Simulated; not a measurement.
**H_i (antibonding, by N) (0) in a 72-atom cell of GaN (P6_3mc)**

One charge state (0) of a hydrogen interstitial in GaN (P6_3mc), run in a cell of 72 host atoms with 1 H put in.

Program: an electronic-structure code. Level of theory: plane-wave PAW DFT, r2SCAN; relaxation and single points of a defect supercell. Results are calculated unless marked as measured.

### Step 1. The structure

The cell holds 73 atoms: 36 Ga, 36 N and 1 H. Its edges and angles: a = 9.263 Å, b = 9.263 Å, c = 10.057 Å, α = 90.0°, β = 90.0°, γ = 120.0°. It derives from GaN (space group P6_3mc). Nearest the centre at fractional (0.614, 0.562, 0.405): H73 at 0.00 Å, N35 at 1.00 Å, Ga58 at 1.81 Å, Ga34 at 1.81 Å, Ga33 at 1.83 Å, N67 at 2.34 Å, N43 at 2.34 Å, N60 at 2.68 Å.

Coordinates:

```xyz
73
Lattice="9.2633 0.0000 0.0000 -4.6317 8.0223 0.0000 0.0000 0.0000 10.0566" Properties=species:S:1:pos:R:3 pbc="T T T"
Ga    1.5439    0.8914    2.5097
Ga    0.0000    1.7827    5.0238
N     1.5439    0.8914    4.4043
N     0.0000    1.7827    1.8901
Ga    1.5439    0.8914    7.5380
Ga    0.0000    1.7827   10.0521
N     1.5439    0.8914    9.4326
N     0.0000    1.7827    6.9184
Ga    0.0000    3.5655    2.5097
Ga   -1.5439    4.4568    5.0238
N     0.0000    3.5655    4.4043
N    -1.5439    4.4568    1.8901
Ga    0.0000    3.5655    7.5380
Ga   -1.5439    4.4568   10.0521
N     0.0000    3.5655    9.4326
N    -1.5439    4.4568    6.9184
Ga   -1.5439    6.2395    2.5097
Ga   -3.0878    7.1309    5.0238
N    -1.5439    6.2395    4.4043
N    -3.0878    7.1309    1.8901
Ga   -1.5439    6.2395    7.5380
Ga   -3.0878    7.1309   10.0521
N    -1.5439    6.2395    9.4326
N    -3.0878    7.1309    6.9184
Ga    4.6317    0.8914    2.5097
Ga    3.0878    1.7827    5.0238
N     4.6317    0.8914    4.4043
N     3.0878    1.7827    1.8901
Ga    4.6317    0.8914    7.5380
Ga    3.0878    1.7827   10.0521
N     4.6317    0.8914    9.4326
N     3.0878    1.7827    6.9184
Ga    3.0878    3.5655    2.5097
Ga    1.5439    4.4568    5.0238
N     3.0878    3.5655    4.4043
N     1.5439    4.4568    1.8901
Ga    3.0878    3.5655    7.5380
Ga    1.5439    4.4568   10.0521
N     3.0878    3.5655    9.4326
N     1.5439    4.4568    6.9184
Ga    1.5439    6.2395    2.5097
Ga    0.0000    7.1309    5.0238
N     1.5439    6.2395    4.4043
N     0.0000    7.1309    1.8901
Ga    1.5439    6.2395    7.5380
Ga    0.0000    7.1309   10.0521
N     1.5439    6.2395    9.4326
N     0.0000    7.1309    6.9184
Ga    7.7194    0.8914    2.5097
Ga    6.1755    1.7827    5.0238
N     7.7194    0.8914    4.4043
N     6.1755    1.7827    1.8901
Ga    7.7194    0.8914    7.5380
Ga    6.1755    1.7827   10.0521
N     7.7194    0.8914    9.4326
N     6.1755    1.7827    6.9184
Ga    6.1755    3.5655    2.5097
Ga    4.6317    4.4568    5.0238
N     6.1755    3.5655    4.4043
N     4.6317    4.4568    1.8901
Ga    6.1755    3.5655    7.5380
Ga    4.6317    4.4568   10.0521
N     6.1755    3.5655    9.4326
N     4.6317    4.4568    6.9184
Ga    4.6317    6.2395    2.5097
Ga    3.0878    7.1309    5.0238
N     4.6317    6.2395    4.4043
N     3.0878    7.1309    1.8901
Ga    4.6317    6.2395    7.5380
Ga    3.0878    7.1309   10.0521
N     4.6317    6.2395    9.4326
N     3.0878    7.1309    6.9184
H     3.0878    4.5076    4.0771
```

The host's dielectric constants go in as inputs: (5.83, 5.83, 6.02) for the electrons alone, (10.10, 10.10, 11.19) with the ions, computed on the host (DFPT, PBEsol, on the r2SCAN cell), and a cell off the functional's own equilibrium shifts the ionic part.

The relaxed host is scaled by −3.0 % along all axes; the dielectric constants are those of the unstrained host.

The cell's shortest repeat is 9.3 Å.

The run is spin-polarised, with the moment locked to 1 μB.

### Step 2. Relaxing the atoms, r2SCAN

Random displacements of about 0.05 Å break the site symmetry at the start, so that the relaxation can reach a distorted minimum if there is one. Forces are taken at one point at (¼, ¼, ¼). The electron count is odd, so at least one spin is unpaired; this run locks the moment at 1 μB.

q0_M1.relax/input.yaml

```yaml
crystal:
  lattice:
    - [3.08777437, 0.0, 0.0]
    - [-1.54388718, 2.67409104, 0.0]
    - [0.0, 0.0, 5.02831667]
  atoms:
    - { symbol: Ga, position: [0.66666667, 0.33333333, 0.49910624] }
    - { symbol: Ga, position: [0.33333333, 0.66666667, 0.99910624] }
    - { symbol: "N", position: [0.66666667, 0.33333333, 0.87589376] }
    - { symbol: "N", position: [0.33333333, 0.66666667, 0.37589376] }
  supercell: [3, 3, 2]
  defects:
    - { interstitial: { symbol: H, position: [0.614274, 0.561881, 0.405413] } }
basis:
  ecutwfc: 500
  xc_grid: 2
hamiltonian:
  xc: r2scan
  pseudopotentials: { kind: paw, paw: { folder: soft_1 } }
kpoints:
  mp_grid: { grid: [1, 1, 1], shift: [0.25, 0.25, 0.25] }
magnetization:
  spin_polarized: true
  initial_magnetization: 1
  spin_locking: { lock_magnetization: hard }
scf:
  occupations: { method: fixed }
  max_iter: 100
output:
  forces: true
  charged_corrections: { epsilon: [5.83, 5.83, 6.02], static_epsilon: [10.1, 10.1, 11.19] }
relax:
  f_tol: 0.02
  max_steps: 80
  random_displacement: { amplitude: 0.05, seed: 9254 }
checkpoint:
  write: "../q0_M1.relax.run"
  compress: false
  write_wavefunctions: true
  write_every: 100000
```

Run with:

```sh
dft run input.yaml --threads 8 --pin off --max-ram 15073MiB --backend cpu --events-out ev --progress --plain --runs-dir out
```

Numbers of over 12 decimals in the logs are rounded to 6 here.

The program printed:

```text
[... repeated set-up lines and file paths are left out, and long positions are rounded to six places ...]
Warning: This run holds its total moment fixed (magnetization.spin_locking.lock_magnetization: hard) and mixes its density by anderson or broyden (scf.mixing.algorithm, typed or taken by auto). [...]
Engine: dft, aarch64-unknown-linux-gnu
Pseudopotentials: kind: paw
Pseudopotential: Ga, paw, valence charge 13, recommended cutoff 500 eV (meta_gga), soft_1/Ga.paw
Pseudopotential: N, paw, valence charge 5, recommended cutoff 500 eV (meta_gga), soft_1/N.paw
Pseudopotential: H, paw, valence charge 1, recommended cutoff 500 eV (meta_gga), soft_1/H.paw
Functional definition: r2SCAN
  parameter k0 = 0.174
  parameter k1 = 0.065
  parameter a1 = 4.9479
  exchange = r2scan_x(k0 = k0, k1 = k1, a1 = a1)
  correlation = r2scan_c
Crystal: 73 atoms, lattice volume = 747.338 Å³
Basis set: ecut = 500 eV, 18937 PW (Γ), exchange–correlation on 144×144×150 points (8 copies of the dense FFT grid, shifted against one another)
Bands: 398, of which v1, the nominal top of the filled ones, is band 325 counted from 1 (324 counted from 0)
Symmetry: 1 space group operations
k-points: 1
Non-local potential: Ga, projectors of the file, l = 0: 2, l = 1: 2, l = 2: 3, l = 3: 1
Non-local potential: N, projectors of the file, l = 0: 2, l = 1: 2, l = 2: 1
Non-local potential: H, projectors of the file, l = 0: 2, l = 1: 1
PAW form: soft (Blöchl's): semilocal exchange-correlation on the pseudo side does not see the compensation charge
PAW frozen core: Ga, regenerated for the run's functional (the file was generated under x = pbe(κ = 0.804, μ = 0.219515), c = pbe(β = 0.066725))
PAW frozen core: N, regenerated for the run's functional (the file was generated under x = pbe(κ = 0.804, μ = 0.219515), c = pbe(β = 0.066725))
PAW one-centre angular grid: Ga, 590 points (default); XC on 160 Gauss nodes
PAW one-centre angular grid: N, 302 points (default); XC on 160 Gauss nodes
PAW one-centre angular grid: H, 302 points (default); XC on 160 Gauss nodes
Initial density: superposition of atomic densities (chi_scale 0.1, normalization cell, long waves kept (reshape's long-wave potential 0.06 eV rms))
Starting moments: Σ|m| = 1 μB on 73 of 73 sites
Initial wavefunctions: pseudopotential atomic-orbital guess
Functional: x = r2scan, c = r2scan; τ floored in thin density (d = 2e-4 eV/Å³)
SCF iter   1: F=—  HF=-150376.034225 eV  |F-HF|=—  |Δ(HF+E_count)|=         —  Δρ=6.50e-2 (↑6.35e-2 ↓6.50e-2)  dr2=1.03e2  dr2_τ=3.34e0  dr2_m=2.01e-2  M=1.000 μB ∫|m|=1.032 μB  β_m=1.20  ethr=3.10e-3  ⟨swp⟩=4.0  Hψ=2174  notcnv=0  defer=142
preconditioner: auto → Resta (q_TF=auto, 2.665 Å⁻¹)  ε∞=4.5  [insulator: Δε(μ)=0.799 eV  Ē_g=18.622 eV  n_scr=236 (ndim 8)  ℏωp=34.6 eV  f_vac=0.000  ε∞_Penn≈4.5]
spin=Collinear: Resta preconditioning applied to the charge; magnetization (m = ρ↑ − ρ↓) channel mixes plain (no charge-response kernel on spin).
SCF iter   2: F=—  HF=-150358.687848 eV  |F-HF|=—  |Δ(HF+E_count)|=    1.73e1  Δρ=4.05e-2 (↑4.05e-2 ↓4.00e-2)  dr2=3.68e1  dr2_τ=1.52e-1  dr2_m=9.95e-4  M=1.000 μB ∫|m|=1.094 μB  β_m=1.20  ethr=3.10e-3  ⟨swp⟩=2.0  Hψ=1528  notcnv=0  defer=136  κ⁻¹=1.0e0(r=1)
SCF iter   3: F=—  HF=-150355.396699 eV  |F-HF|=—  |Δ(HF+E_count)|=    3.29e0  Δρ=1.78e-2 (↑1.75e-2 ↓1.78e-2)  dr2=5.18e0  dr2_τ=3.07e-2  dr2_m=1.21e-3  M=1.000 μB ∫|m|=1.136 μB  β_m=1.20  ethr=3.10e-3  ⟨swp⟩=3.0  Hψ=1327  notcnv=0  defer=139  κ⁻¹=7.7e-2(r=2)
SCF iter   4: F=—  HF=-150355.523342 eV  |F-HF|=—  |Δ(HF+E_count)|=   1.27e-1  Δρ=1.06e-2 (↑1.06e-2 ↓1.04e-2)  dr2=1.77e0  dr2_τ=1.75e-2  dr2_m=3.72e-4  M=1.000 μB ∫|m|=1.124 μB  β_m=1.20  ethr=7.98e-4  ⟨swp⟩=2.0  Hψ=982  notcnv=0  defer=142  κ⁻¹=7.6e-3(r=3)
SCF iter   5: F=—  HF=-150355.436238 eV  |F-HF|=—  |Δ(HF+E_count)|=   8.71e-2  Δρ=2.49e-3 (↑2.49e-3 ↓2.06e-3)  dr2=7.62e-2  dr2_τ=6.57e-4  dr2_m=1.28e-3  M=1.000 μB ∫|m|=1.105 μB  β_m=1.20  ethr=2.72e-4  ⟨swp⟩=3.0  Hψ=1098  notcnv=0  defer=142  κ⁻¹=2.1e-4(r=4)
SCF iter   6: F=—  HF=-150355.470253 eV  |F-HF|=—  |Δ(HF+E_count)|=   3.40e-2  Δρ=1.86e-3 (↑1.70e-3 ↓1.86e-3)  dr2=3.97e-2  dr2_τ=2.79e-4  dr2_m=1.11e-4  M=1.000 μB ∫|m|=1.118 μB  β_m=1.20  ethr=1.17e-5  ⟨swp⟩=3.0  Hψ=1314  notcnv=0  defer=143  κ⁻¹=1.6e-4(r=5)
SCF iter   7: F=—  HF=-150355.500547 eV  |F-HF|=—  |Δ(HF+E_count)|=   3.03e-2  Δρ=7.24e-4 (↑7.24e-4 ↓5.78e-4)  dr2=5.99e-3  dr2_τ=5.19e-5  dr2_m=2.60e-4  M=1.000 μB ∫|m|=1.122 μB  β_m=1.20  ethr=6.11e-6  ⟨swp⟩=3.0  Hψ=1423  notcnv=0  defer=143  κ⁻¹=6.3e-5(r=6)
SCF iter   8: F=—  HF=-150355.502432 eV  |F-HF|=—  |Δ(HF+E_count)|=   1.89e-3  Δρ=2.63e-4 (↑2.63e-4 ↓2.33e-4)  dr2=1.40e-3  dr2_τ=8.95e-6  dr2_m=2.55e-5  M=1.000 μB ∫|m|=1.116 μB  β_m=1.20  ethr=9.23e-7  ⟨swp⟩=2.5  Hψ=1450  notcnv=0  defer=143  κ⁻¹=1.3e-5(r=7)
SCF iter   9: F=—  HF=-150355.502378 eV  |F-HF|=—  |Δ(HF+E_count)|=   5.40e-5  Δρ=1.18e-4 (↑1.18e-4 ↓1.18e-4)  dr2=2.65e-4  dr2_τ=3.02e-6  dr2_m=4.24e-6  M=1.000 μB ∫|m|=1.117 μB  β_m=1.20  ethr=2.15e-7  ⟨swp⟩=3.0  Hψ=1312  notcnv=0  defer=143  κ⁻¹=6.4e-6(r=8)
SCF iter  10: F=—  HF=-150355.502546 eV  |F-HF|=—  |Δ(HF+E_count)|=   1.68e-4  Δρ=6.72e-5 (↑6.72e-5 ↓6.20e-5)  dr2=4.87e-5  dr2_τ=5.87e-7  dr2_m=9.12e-7  M=1.000 μB ∫|m|=1.116 μB  β_m=1.20  ethr=4.08e-8  ⟨swp⟩=2.5  Hψ=1308  notcnv=0  defer=143  κ⁻¹=1.2e-6(r=8)
SCF iter  11: F=—  HF=-150355.502678 eV  |F-HF|=—  |Δ(HF+E_count)|=   1.31e-4  Δρ=3.97e-5 (↑3.68e-5 ↓3.97e-5)  dr2=1.65e-5  dr2_τ=1.94e-7  dr2_m=2.47e-7  M=1.000 μB ∫|m|=1.115 μB  β_m=1.20  ethr=1.54e-9  ⟨swp⟩=4.0  Hψ=2633  notcnv=0  κ⁻¹=2.4e-6(r=8)
SCF iter  12: F=-150355.502744 eV  HF=-150355.502735 eV  |F-HF|=8.26e-6  |Δ(HF+E_count)|=   5.76e-5  Δρ=2.05e-5 (↑2.05e-5 ↓1.88e-5)  dr2=5.05e-6  dr2_τ=4.61e-8  dr2_m=3.12e-8  M=1.000 μB ∫|m|=1.115 μB  ethr=1.54e-9  ⟨swp⟩=4.0  Hψ=2464  notcnv=0
SCF 1 converged in 12 iterations: F = -150355.502744 eV  dr2 = 5.05e-6
  greatest PAW one-centre occupation: 0.995 electrons in one spin orbital (limit 2), on the Ga atom at site 33 (counted from 0), in its partial waves of l = 2
relax step   1: F+E_penalty+E_count = -150355.50274356 eV  Δ(F+E_penalty+E_count) = +0.000e0 eV  max|allowed force component| = 4.445e0 eV/Å  Δτ_max = 0.0000 Å  (12 SCF iters, dr2 threshold 1.00e-5 eV, accepted)
[... the SCF cycles and remarks between the steps are left out from here to the last step ...]
relax step   2: F+E_penalty+E_count = -150357.75549407 eV  Δ(F+E_penalty+E_count) = -2.253e0 eV  max|allowed force component| = 1.828e0 eV/Å  Δτ_max = 0.1208 Å  (9 SCF iters, dr2 threshold 1.00e-4 eV, accepted)
[...]
relax step  10: F+E_penalty+E_count = -150359.92210617 eV  Δ(F+E_penalty+E_count) = -2.813e-1 eV  max|allowed force component| = 2.955e-1 eV/Å  Δτ_max = 0.2000 Å  (7 SCF iters, dr2 threshold 1.00e-4 eV, accepted)
relax step  11: F+E_penalty+E_count = -150359.95780633 eV  Δ(F+E_penalty+E_count) = -3.570e-2 eV  max|allowed force component| = 7.931e-2 eV/Å  Δτ_max = 0.1336 Å  (8 SCF iters, dr2 threshold 7.83e-6 eV, accepted)
relax step  12: F+E_penalty+E_count = -150359.95976642 eV  Δ(F+E_penalty+E_count) = -1.960e-3 eV  max|allowed force component| = 5.196e-2 eV/Å  Δτ_max = 0.0378 Å  (8 SCF iters, dr2 threshold 4.53e-7 eV, accepted)
SCF iter   1: F=—  HF=-150359.960023 eV  |F-HF|=—  |Δ(HF+E_count)|=         —  Δρ=1.83e-4 (↑1.83e-4 ↓1.48e-4)  dr2=2.37e-4  dr2_τ=1.15e-4  dr2_m=5.16e-5  M=1.000 μB ∫|m|=1.142 μB  β_m=1.20  ethr=2.21e-7  ⟨swp⟩=4.5  Hψ=1798  notcnv=0  defer=143
SCF iter   2: F=—  HF=-150359.960309 eV  |F-HF|=—  |Δ(HF+E_count)|=   2.85e-4  Δρ=1.03e-4 (↑1.03e-4 ↓1.00e-4)  dr2=1.12e-4  dr2_τ=3.70e-7  dr2_m=8.08e-7  M=1.000 μB ∫|m|=1.142 μB  β_m=1.20  ethr=3.66e-8  ⟨swp⟩=2.0  Hψ=1519  notcnv=0  defer=135  κ⁻¹=1.0e0(r=1)
SCF iter   3: F=—  HF=-150359.960326 eV  |F-HF|=—  |Δ(HF+E_count)|=   1.77e-5  Δρ=6.46e-5 (↑6.43e-5 ↓6.46e-5)  dr2=4.77e-5  dr2_τ=1.57e-7  dr2_m=5.95e-8  M=1.000 μB ∫|m|=1.142 μB  β_m=1.20  ethr=1.72e-8  ⟨swp⟩=2.0  Hψ=1059  notcnv=0  defer=134  κ⁻¹=7.1e-2(r=2)
SCF iter   4: F=—  HF=-150359.960099 eV  |F-HF|=—  |Δ(HF+E_count)|=   2.28e-4  Δρ=1.45e-5 (↑1.10e-5 ↓1.45e-5)  dr2=4.07e-6  dr2_τ=2.59e-8  dr2_m=1.24e-7  M=1.000 μB ∫|m|=1.142 μB  β_m=1.20  ethr=7.34e-9  ⟨swp⟩=2.0  Hψ=1277  notcnv=0  defer=134  κ⁻¹=7.8e-3(r=3)
SCF iter   5: F=—  HF=-150359.960103 eV  |F-HF|=—  |Δ(HF+E_count)|=   4.45e-6  Δρ=8.54e-6 (↑8.23e-6 ↓8.54e-6)  dr2=1.86e-6  dr2_τ=6.44e-9  dr2_m=7.39e-9  M=1.000 μB ∫|m|=1.142 μB  β_m=1.20  ethr=6.27e-10  ⟨swp⟩=2.0  Hψ=1275  notcnv=0  defer=134  κ⁻¹=2.4e-3(r=4)
SCF iter   6: F=—  HF=-150359.960104 eV  |F-HF|=—  |Δ(HF+E_count)|=   7.05e-7  Δρ=4.73e-6 (↑4.73e-6 ↓4.20e-6)  dr2=4.34e-7  dr2_τ=2.54e-9  dr2_m=7.99e-9  M=1.000 μB ∫|m|=1.142 μB  β_m=1.20  ethr=2.86e-10  ⟨swp⟩=2.0  Hψ=1275  notcnv=0  defer=134  κ⁻¹=7.8e-4(r=5)
SCF iter   7: F=-150359.960104 eV  HF=-150359.960104 eV  |F-HF|=2.01e-8  |Δ(HF+E_count)|=   2.17e-8  Δρ=1.53e-6 (↑1.53e-6 ↓1.53e-6)  dr2=5.54e-8  dr2_τ=4.57e-10  dr2_m=3.88e-10  M=1.000 μB ∫|m|=1.142 μB  ethr=1.54e-11  ⟨swp⟩=2.0  Hψ=2222  notcnv=0
SCF 13 converged in 7 iterations: F = -150359.960104 eV  dr2 = 5.54e-8
relax step  13: F+E_penalty+E_count = -150359.96010394 eV  Δ(F+E_penalty+E_count) = -3.375e-4 eV  max|allowed force component| = 2.809e-3 eV/Å  Δτ_max = 0.0062 Å  (7 SCF iters, accepted)
NSCF: frozen V_eff on 1 k-points
the band table was solved once a step of the walk had ended and its energy, with any forces and stress, was formed, with the checks that follow a solve (2993 applications of the Hamiltonian). They found nothing against the state; [...]
iter 1 solved again at ethr=8.56e-12 eV; its pass at ethr=3.10e-3 eV (dr2=5.56e-8 eV) is discarded
SCF iter   1: F=—  HF=-150359.960104 eV  |F-HF|=—  |Δ(HF+E_count)|=         —  Δρ=1.53e-6 (↑1.53e-6 ↓1.53e-6)  dr2=5.54e-8  dr2_τ=4.57e-10  dr2_m=3.88e-10  M=1.000 μB ∫|m|=1.142 μB  β_m=1.20  ethr=8.56e-12  ⟨swp⟩=1.0  Hψ=2210  notcnv=0
SCF iter   2: F=-150359.960104 eV  HF=-150359.960104 eV  |F-HF|=1.55e-8  |Δ(HF+E_count)|=   1.65e-8  Δρ=1.02e-6 (↑1.00e-6 ↓1.02e-6)  dr2=2.62e-8  dr2_τ=1.57e-10  dr2_m=1.43e-11  M=1.000 μB ∫|m|=1.142 μB  ethr=8.53e-12  ⟨swp⟩=2.0  Hψ=1453  notcnv=0
SCF 14 converged in 2 iterations: F = -150359.960104 eV  dr2 = 2.62e-8
NSCF: frozen V_eff on 1 k-points
the band table was solved once a step of the walk had ended and its energy, with any forces and stress, was formed, with the checks that follow a solve (2259 applications of the Hamiltonian). They found nothing against the state; [...]
SCF converged after 2 iterations
Stability not checked: this state was not tested for a lower state beside it, because the mixer in use, unlike msr1, does not test its closes by its own steps (another_mixer; see scf.mixing.algorithm and scf.lower_state_search)
Magnetization: 1.0000 μB (325.0000 up, 324.0000 down)
Absolute magnetization: 1.1466 μB (∫|ρ↑−ρ↓|, with the PAW one-centre terms)
Spin contamination: 0.0047 ħ² per cell (⟨S²⟩ above its minimum at these occupations)
Per-site moments (μB) at R_I (Å): [(-8.620334795180755e-5, 0.778317), (-6.757226561195947e-5, 0.778051), (0.00650703, 0.777291), [... 70 left out ...]
Free energy (F): -150359.960104 eV
Harris-Foulkes:  -150359.960104 eV  (|F-HF|=1.55e-8)
Internal energy: -150359.960104 eV  (E = F + TS)
E sigma→0 (E₀):  -150359.960104 eV
Fermi energy:    11.208481 (↑ 11.208481, ↓ 10.604546) eV
--- Per-component energies (eV) ---
  E_band       = 305.008824
  E_kinetic    = 8821.735692
  E_local      = -48284.173773  (includes V_loc(G=0)·N_el)
  E_nonlocal   = -1897.672266
  E_hartree    = 31401.094527
  E_xc         = -4234.775825
  E_vxc        = -5129.602435  (∫ρ·V_xc dr)
  E_paw        = -77102.033869  (= ΣΔE_a)
  E_vpaw       = -16285.454052  (= ΣTr[D̂ρ^β])
  E_aug_tail   = 0.001213  (compensation charges beyond the density's cutoff)
  E_vtau       = 277.985537  (kinetic-family band-sum trace: ∫τ·v_τ [+ j·A + Jᵃ·Aᵃ] dr)
  E_ewald      = -59039.561119
  E_core_change = -24.574685  (= ΣΔE_core)
  E_smearing   = -0.000000  (= −TS)
  E_closure    = -0.000000  (closes the sum)
  Σ components = -150359.960104   (vs F -150359.960104, Δ=0.00e0)
--- Forces (eV/Å), atoms counted from 1 ---
  atom   1  Ga     0.00026614     0.00019682    -0.00004451
  atom   2  Ga    -0.00061543     0.00057631    -0.00115427
  [... 30 atoms left out ...]
  atom  33  Ga    -0.00030549     0.00044317     0.00118678
  atom  34  Ga     0.00034203     0.00048928    -0.00178957
  atom  35  N     -0.00027144     0.00045427     0.00176914
  atom  36  N     -0.00035318    -0.00050731     0.00048108
  [... 6 atoms left out ...]
  atom  43  N     -0.00076774     0.00007068     0.00171746
  [... 14 atoms left out ...]
  atom  58  Ga    -0.00031619     0.00034216    -0.00162202
  [... 1 atom left out ...]
  atom  60  N      0.00097682    -0.00109846     0.00034541
  [... 5 atoms left out ...]
  atom  66  Ga     0.00003941    -0.00028314    -0.00149426
  atom  67  N      0.00067661    -0.00016216     0.00197277
  [... 5 atoms left out ...]
  atom  73  H     -0.00022081    -0.00040325     0.00079588
  max |Σ_I F_I| component: 1.17e-2 eV/Å
--- Band table (eV) ---
  k-point 0 ↑: bands = ["-6.4591", "-6.2010", "-6.1823", "-6.1051", [... 390 left out ...] "20.7305", "20.7929", "21.0103", "21.1170"]
  k-point 0 ↓: bands = ["-6.4393", "-6.1747", "-6.1718", "-6.0889", [... 390 left out ...] "20.7468", "20.8082", "21.0246", "21.1328"]
--- Relaxed structure (13 steps of the walk, 12 accepted, 0 SCFs on fresh bases) ---
  F+E_penalty+E_count = -150359.96010394 eV   max|allowed force component| = 2.809e-3 eV/Å
  atoms:
    - { symbol: Ga, position: [0.221816, 0.109707, 0.250258] }
    - { symbol: Ga, position: [0.110269, 0.221257, 0.500164] }
    [... 30 atoms left out ...]
    - { symbol: Ga, position: [0.555601, 0.444087, 0.249870] }
    - { symbol: Ga, position: [0.443042, 0.554359, 0.500858] }
    - { symbol: N, position: [0.553332, 0.440819, 0.440425] }
    - { symbol: N, position: [0.441126, 0.552674, 0.186285] }
    [... 6 atoms left out ...]
    - { symbol: N, position: [0.553397, 0.778072, 0.440282] }
    [... 14 atoms left out ...]
    - { symbol: Ga, position: [0.777196, 0.554366, 0.500919] }
    [... 1 atom left out ...]
    - { symbol: N, position: [0.778713, 0.552820, 0.186394] }
    [... 5 atoms left out ...]
    - { symbol: Ga, position: [0.777139, 0.888482, 0.500865] }
    - { symbol: N, position: [0.890705, 0.778224, 0.440451] }
    [... 5 atoms left out ...]
    - { symbol: H, position: [0.666223, 0.665300, 0.333434] }
```

Elapsed: 8 min, on 8 threads of Arm Neoverse V1, shared host; peak memory 4.7 GiB; 61 min of CPU time.

The steps of the relaxation:

```csv
step,energy less that of the first step (eV),largest force component (eV/Å)
1,0.0000,4.4445
2,-2.2528,1.8285
3,-3.1089,0.6439
4,-3.3133,0.6509
5,-3.4539,0.9383
6,-3.3564,1.9599
7,-3.6080,1.8600
8,-3.8623,2.1319
9,-4.1381,0.9866
10,-4.4194,0.2955
11,-4.4551,0.0793
12,-4.4570,0.0520
13,-4.4574,0.0028
```

Relaxation step 6 was tried and not accepted.

The atoms that moved most (Å, from the sites as typed, ahead of the random displacement, the mean shift of all atoms taken out):

| atom | dx | dy | dz | length |
| --- | --- | --- | --- | --- |
| H73 | 0.003 | 0.827 | -0.721 | 1.098 |
| N35 | -0.003 | -0.031 | 0.028 | 0.042 |
| N60 | 0.022 | -0.024 | -0.013 | 0.035 |
| N43 | -0.021 | 0.000 | 0.026 | 0.034 |
| N36 | -0.017 | -0.025 | -0.014 | 0.033 |
| Ga26 | -0.003 | -0.025 | 0.020 | 0.033 |
| N67 | 0.015 | 0.001 | 0.028 | 0.032 |
| Ga42 | -0.015 | -0.003 | 0.020 | 0.025 |

The largest force component ends at 0.0028 eV/Å, within the tolerance of 0.02 eV/Å. The energy fell by 4.46 eV, counted from the randomly displaced start.

Neighbours of H73 at the end:

```
atom  distance (Å)
Ga41         1.963
Ga65         1.963
Ga33         1.964
 N35         2.098
 N67         2.098
 N43         2.105
 N60         2.333
 N68         2.334
 N36         2.335
```

(Part 1 of 2 ends here.)

[Logs are printed without paths, hosts, clocks, repeated set-up lines and the standing remarks that a program may print on its own settings, such as how far it seeks lower states.]

[Hosts, paths, dates, database ids (printed as entryN), source tags and the programs' standing remarks are cut or masked in the printed files.]

[A defect's name tells the site on which it was built; relaxed atoms can leave that site.]

[For some hosts the program warned that the k-mesh of the response run may be too coarse for force constants and the static dielectric constant; such warnings are not shown here.]
